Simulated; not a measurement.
# Formation energy and levels of the substitutional impurity In_C in C (Fd-3m)

Aim: at which Fermi levels does In_C in C (Fd-3m) change its charge? The model is a cell of 128 host atoms with 1 C taken out and 1 In put in.

Method: place-levels on PBEsol runs: charge-transition levels and formation energies with image-charge correction and potential alignment at the atomic sites; PAW set soft_1.

Experimental background.

“Enhanced Electron Emission Performance and Air‐Surface Stability in ScO‐Terminated Diamond for Thermionic Energy Converters” (2024, pmc:11600692) quotes from earlier work for C, diamond (bulk crystal): band gap (experimental band gap used as input) 5.47 eV [Literature experimental gap used as input, no source or temperature given; indirect gap …].

Most raw output is cut from this account.

**1. Starting point**

The cell holds 128 atoms: 127 C and 1 In. Cell: a = 10.052 Å, b = 10.052 Å, c = 10.052 Å, α = 60.0°, β = 60.0°, γ = 60.0°. It derives from C (space group Fd-3m). Nearest the centre at fractional (0.500, 0.500, 0.500): In85 at 0.00 Å, C86 at 1.54 Å, C54 at 1.54 Å, C78 at 1.54 Å, C84 at 1.54 Å, C53 at 2.51 Å, C55 at 2.51 Å, C83 at 2.51 Å.

Screening for the image-charge correction: ε∞ = 5.87, ε0 = 5.87, from a response run on this crystal (DFPT, PBEsol) at that run's own cell.

The cell's shortest repeat is 10.1 Å.

**2. The runs of each charge state**

A transition level is the Fermi level at which two charge states cost the same, so each charge needs its own total energy, at its own relaxed structure.

Each atom starts 0.05 Å or so off its site in a random direction: a symmetric start keeps its symmetry, and would miss off-centre moves and Jahn–Teller distortions. Forces are taken at one point at (¼, ¼, ¼). The cell holds 1 electron more than the neutral one, with a uniform background that keeps it neutral on the whole.

The sampling was tested on the host first: at the k-points planned (1x1x1 shifted 0.25 0.25 0.25) its energy lies 0.034 eV an atom from the dense-mesh value, so the final energies take a denser sampling.

One of the inputs; charge, spin and start change from state to state.

Input file qm1.relax/input.yaml:

```yaml
crystal:
  lattice:
    - [0.0, 7.10752372, 7.10752372]
    - [7.10752372, 0.0, 7.10752372]
    - [7.10752372, 7.10752372, 0.0]
  atoms:
    - { symbol: C, position: [0.0, 0.0, 0.0] }
    - { symbol: C, position: [0.0625, 0.0625, 0.0625] }
[... 50 atom lines left out ...]
    - { symbol: C, position: [0.25, 0.5, 0.5] }
    - { symbol: C, position: [0.3125, 0.5625, 0.5625] }
    - { symbol: C, position: [0.25, 0.5, 0.75] }
    - { symbol: C, position: [0.3125, 0.5625, 0.8125] }
[... 4 atom lines left out ...]
    - { symbol: C, position: [0.25, 0.75, 0.5] }
[... 15 atom lines left out ...]
    - { symbol: C, position: [0.5, 0.25, 0.5] }
    - { symbol: C, position: [0.5625, 0.3125, 0.5625] }
    - { symbol: C, position: [0.5, 0.25, 0.75] }
    - { symbol: C, position: [0.5625, 0.3125, 0.8125] }
[... 2 atom lines left out ...]
    - { symbol: C, position: [0.5, 0.5, 0.25] }
    - { symbol: C, position: [0.5625, 0.5625, 0.3125] }
    - { symbol: In, position: [0.5, 0.5, 0.5] }
    - { symbol: C, position: [0.5625, 0.5625, 0.5625] }
    - { symbol: C, position: [0.5, 0.5, 0.75] }
[... 3 atom lines left out ...]
    - { symbol: C, position: [0.5, 0.75, 0.25] }
    - { symbol: C, position: [0.5625, 0.8125, 0.3125] }
    - { symbol: C, position: [0.5, 0.75, 0.5] }
[... 15 atom lines left out ...]
    - { symbol: C, position: [0.75, 0.25, 0.5] }
[... 5 atom lines left out ...]
    - { symbol: C, position: [0.75, 0.5, 0.25] }
[... 1 atom line left out ...]
    - { symbol: C, position: [0.75, 0.5, 0.5] }
[... 10 atom lines left out ...]
    - { symbol: C, position: [0.8125, 0.8125, 0.8125] }
  host:
    repeats: [4, 4, 4]
    atoms:
      - { symbol: C, position: [0.0, 0.0, 0.0] }
      - { symbol: C, position: [0.25, 0.25, 0.25] }
total_charge: -1
basis:
  ecutwfc: 420
  xc_grid: 2
hamiltonian:
  xc: pbesol
  pseudopotentials: { kind: paw, paw: { folder: soft_1 }, xc_functional: pbe }
kpoints:
  mp_grid: { grid: [1, 1, 1], shift: [0.25, 0.25, 0.25] }
scf:
  occupations: { method: fixed }
  max_iter: 80
output:
  forces: true
  charged_corrections:
    epsilon: 5.87
    static_epsilon: 5.87
    defect_position: [0.5, 0.5, 0.5]
relax:
  f_tol: 0.02
  max_steps: 80
  random_displacement: { amplitude: 0.05, seed: 8488 }
checkpoint:
  write: "../qm1.relax.run"
  compress: false
  write_wavefunctions: true
  write_every: 100000
```

Command:

```bash
$ dft run input.yaml --threads 4 --pin off --max-ram 7536MiB --backend cpu --events-out ev --progress --plain --runs-dir out
```

Defect states can disperse in a cell of this size, so the energy is taken again at a 2×2×2 shifted mesh, on the relaxed structure.

The run of this state that the levels use, under PBEsol:

Input file qm1.point/input.yaml:

```yaml
crystal:
  checkpoint: "../qm1.relax.run"
  host: checkpoint
total_charge: -1
basis:
  ecutwfc: 420
  xc_grid: 2
hamiltonian:
  xc: pbesol
  pseudopotentials: { kind: paw, paw: { folder: soft_1 }, xc_functional: pbe }
kpoints:
  mp_grid: { grid: [2, 2, 2], shift: [0.5, 0.5, 0.5] }
scf:
  occupations: { method: fermi_dirac, width: 0.01 }
  max_iter: 80
output:
  forces: true
  eigenvalues: true
  charged_corrections:
    epsilon: 5.87
    static_epsilon: 5.87
    defect_position: [0.5, 0.5, 0.5]
  eigenstates: { localisation: true }
  populations: true
  band_densities: [{ bands: [v1, v1] }, { bands: [c1, c1] }]
  write_density: true
  write_potential: true
  volumetric_format: npy
  elf: true
checkpoint:
  read: "../qm1.relax.run"
  write: "../qm1.point.run"
  compress: false
  write_wavefunctions: false
  write_every: 100000
```

Relaxations under PBEsol at one point at (¼, ¼, ¼); times on 4 threads of Arm Neoverse V1, shared host:

```csv
charge,moment (μB),occupations,outcome,steps,largest displacement against the far atoms (Å),time
−1,0,fixed,converged,6,0.35,89 s
0,1,fixed,converged,11,0.36,6.8 min
+1,0,fixed,converged,8,0.38,2.5 min
+1,2,fixed,converged,9,0.37,4.8 min
```

Single points under PBEsol at a 2×2×2 shifted mesh; times on 4 threads of Arm Neoverse V1, shared host:

```csv
charge,moment (μB),occupations,outcome,time
−1,0,fermi-dirac,converged,2 min
0,1,fermi-dirac,converged,4.8 min
+1,0,fermi-dirac,converged,2.1 min
+1,2,fermi-dirac,converged,5.3 min
```

Distances (Å) from In85 to the nearest atoms after relaxation with PBEsol:

```csv
charge,moment (μB),1.,2.,3.,4.,5.,6.
−1,0,C 1.89,C 1.89,C 1.89,C 1.89,C 2.57,C 2.57
0,1,C 1.88,C 1.89,C 1.89,C 1.92,C 2.55,C 2.55
+1,0,C 1.89,C 1.90,C 1.90,C 1.93,C 2.55,C 2.55
+1,2,C 1.87,C 1.92,C 1.92,C 1.92,C 2.56,C 2.56
```

**3. Placing the levels, PBEsol**

A charged cell interacts with its images and the background, and its potential has another zero than the host's. place-levels removes the first by a point-charge model, screened by the static dielectric constant since the ions have relaxed around the charge, and the second by comparing potentials at atoms far from the defect.

The host is a run of the defect-free crystal in the same cutoffs, grids and k-points, so that basis and sampling errors cancel in part in the differences. The host is run in a cell of 2 atoms on a matching mesh. Its band edges are searched through the zone by a band path, so the gap is smaller than, or equal to, that on the mesh. Chemical potentials are energies per atom of C (diamond) and In (body-centred tetragonal), run with the same functional and cutoff. Carbon is taken as diamond, which semilocal functionals can put about 0.1 eV an atom over graphite.

Input file levels.point.yaml:

```yaml
host:
  run: host.point.run
states: [qm1.point.run, q0_M1.point.run, qp1.point.run, qp1_M2.point.run]
geometry_from:
  qm1.point.run: qm1.relax.run
  q0_M1.point.run: q0_M1.relax.run
  qp1.point.run: qp1.relax.run
  qp1_M2.point.run: qp1_M2.relax.run
  host.point.run: host.relax.run
chemical_potentials:
  C:
    energy: -246.668769
    dataset: "<sha256 of the dataset>"
  In:
    energy: -5525.471333
    dataset: <sha256 of the dataset>
epsilon: 5.87
static_epsilon: 5.87
vertical:
  - { from: qm1.point.run, to: qm1.point_neutral.run }
  - { from: qp1.point.run, to: qp1.point_neutral.run }
  - { from: qp1_M2.point.run, to: qp1_M2.point_neutral.run }
```

Command:

```bash
$ dft place-levels levels.point.yaml -- --threads 4 --pin off --max-ram 7536MiB
```

The job ended after 0.71 s (4 threads of Arm Neoverse V1, shared host).

Levels between the charges placed, in eV above the valence top:

```csv
,gap (eV),(+1/0),(0/−1)
PBEsol,4.02,0.36,1.40
```

Corrections by state:

```csv
charge,moment (μB),image terms and alignment (eV),band filling (eV),ε used,"over the lowest of its charge, as the program ranks them, band filling apart (eV)"
+1,2.0,0.657,-,5.87,0.000
0,1.0,0.000,-,-,0.000
−1,0.0,0.033,-,5.87,0.000
+1,0.0,0.646,-,5.87,0.045
```

The charged structures listed were also run neutral, and place-levels reads from each pair, by the potential or the spins, how wide the charge is by which they differ; that can be the carrier of either run.

```csv
charge,rms radius (Å),spread where it is widest against the cell (Å),wide from (Å),reading
+1,2.2,1.25,1.42,narrow
−1,2.3,1.35,1.42,narrow
```

The neutral runs of these pairs need not share the spin of the lowest neutral state, and very wide values only mean spread over the cell.

From the program's caveats on the states, each cut to its opening words:

- charge +1 (2 μB): its moments are held at its close (magnetization.spin_locking), by a field of 0.011 eV a Bohr magneton, and its energy and levels are of the state that this [...]
- charge 0 (1 μB): its alignment with the host at atomic sites is doubtful: the mean over the far sites moves by +0.0535 eV from their farther parts to their nearer, more than [...]
- charge −1: its alignment with the host at atomic sites is doubtful: the mean over the far sites moves by +0.0705 eV from their farther parts to their nearer, more than [...]
- charge +1: it parts from the run at its places by a charge that spreads by about 1.6 Å along one vector (1.4 Å or more is wide), by its potential at epsilon 5.87, taken [...]

Chemical potentials of the elements' reference phases, run alike. Formation energies (elemental references), with the Fermi level at the valence top and at the conduction bottom (gap 4.02 eV):

```csv
charge,at valence top (eV),at conduction bottom (eV),correction included (eV)
+1,14.73,18.75,0.66
0,15.09,15.09,0.00
−1,16.49,12.47,0.03
```

(Fermi level (eV), lowest formation energy (eV)): (0.00, 14.73), (0.37, 15.09), (0.73, 15.09), (1.10, 15.09), (1.46, 15.03), (1.83, 14.67), (2.19, 14.30), (2.56, 13.93), (2.92, 13.57), (3.29, 13.20), (3.65, 12.84), (4.02, 12.47)

**4. Effect of the sampling**

The relaxations' own energies give the levels at their sampling, for comparison.

Input file levels.relax_mesh.yaml:

```yaml
host:
  run: host.relax.run
states: [qm1.relax.run, q0_M1.relax.run, qp1.relax.run, qp1_M2.relax.run]
chemical_potentials:
  C:
    energy: -246.668769
    dataset: "<sha256 of the dataset>"
  In:
    energy: -5525.471333
    dataset: <sha256 of the dataset>
```

Command:

```bash
$ dft place-levels levels.relax_mesh.yaml -- --threads 4 --pin off --max-ram 7536MiB
```

Wall time 0.21 s (4 threads).

Levels between neighbouring charges, in eV above the valence top:

```csv
,gap (eV),(+1/0),(0/−1)
"one point at (¼, ¼, ¼)",4.01,0.59,1.50
a 2×2×2 shifted mesh,4.02,0.36,1.40
```

Going from one point at (¼, ¼, ¼) to a 2×2×2 shifted mesh moves the levels that carry no band-filling term by up to 0.23 eV and formation energies against the elements by up to 0.37 eV.

**5. Outcome**

| Item | Value |
| --- | --- |
| gap of the host | 4.02 eV (PBEsol) |
| level (plus 1/0) | 0.36 eV above the valence top |
| level (0/minus 1) | 1.40 eV above the valence top |
| lowest of the charges placed, just above the valence top (0.02 eV) | +1 |
| lowest of the charges placed, just below the conduction bottom (0.02 eV) | −1 |
| lowest formation energy at mid-gap of the charges run, elemental references | 14.48 eV |

**Reading.** Of the charges placed (−1, 0 and +1), the lowest changes at 0.36 eV (+1/0) and 1.40 eV (0/−1) above the valence top, in a gap of 4.02 eV. (+1/0) lies nearer to a band edge than the share of the finite-size correction in it (0.66 eV), and that correction holds for a localised charge alone. Charges above +1 and below −1 were not placed, so these runs say nothing of levels that involve them. States placed: +1 at 2 μB and 0 μB; 0 at 1 μB; −1 at 0 μB. Other spin states or structures, where not listed, weren't placed. In is taken at its element; compounds, which aren't counted here, bound the chemical potentials and would shift these formation energies. Going from one point at (¼, ¼, ¼) to a 2×2×2 shifted mesh moves the levels that carry no band-filling term by up to 0.23 eV and formation energies against the elements by up to 0.37 eV. The program doubts the alignment of potentials for at least one state, a sign that the cell is small. Keep in mind: PBEsol makes the gap too small and tends to spread out bound carriers; spin–orbit coupling, which can matter with heavy atoms, is left out; force components of up to 0.70 eV/Å remain in a run at the final settings.

Comparison with the measured values:

| quantity | measured | PBEsol |
| --- | --- | --- |
| band gap (least gap of the host) (eV) | 5.47 | 4.02 (-1.45 eV) |

Measured values from pmc:11600692 (2024).

Verdict: The band gap is off by -1.45 eV: a clear miss. Local and semilocal functionals usually give gaps below the measured ones. Zero-point and thermal motion shift the measured gap.

[Logs are printed without paths, hosts, clocks, repeated set-up lines and the standing remarks that a program may print on its own settings, such as how far it seeks lower states.]

[Hosts, paths, dates, database ids (printed as entryN), source tags and the programs' standing remarks are cut or masked in the printed files.]

[Where a table of states has a column of steps, it counts the stored structures, which are thinned; the runs took as many ionic steps or more.]

[A defect's name tells the site on which it was built; relaxed atoms can leave that site.]

[For some hosts the program warned that the k-mesh of the response run may be too coarse for force constants and the static dielectric constant; such warnings are not shown here.]
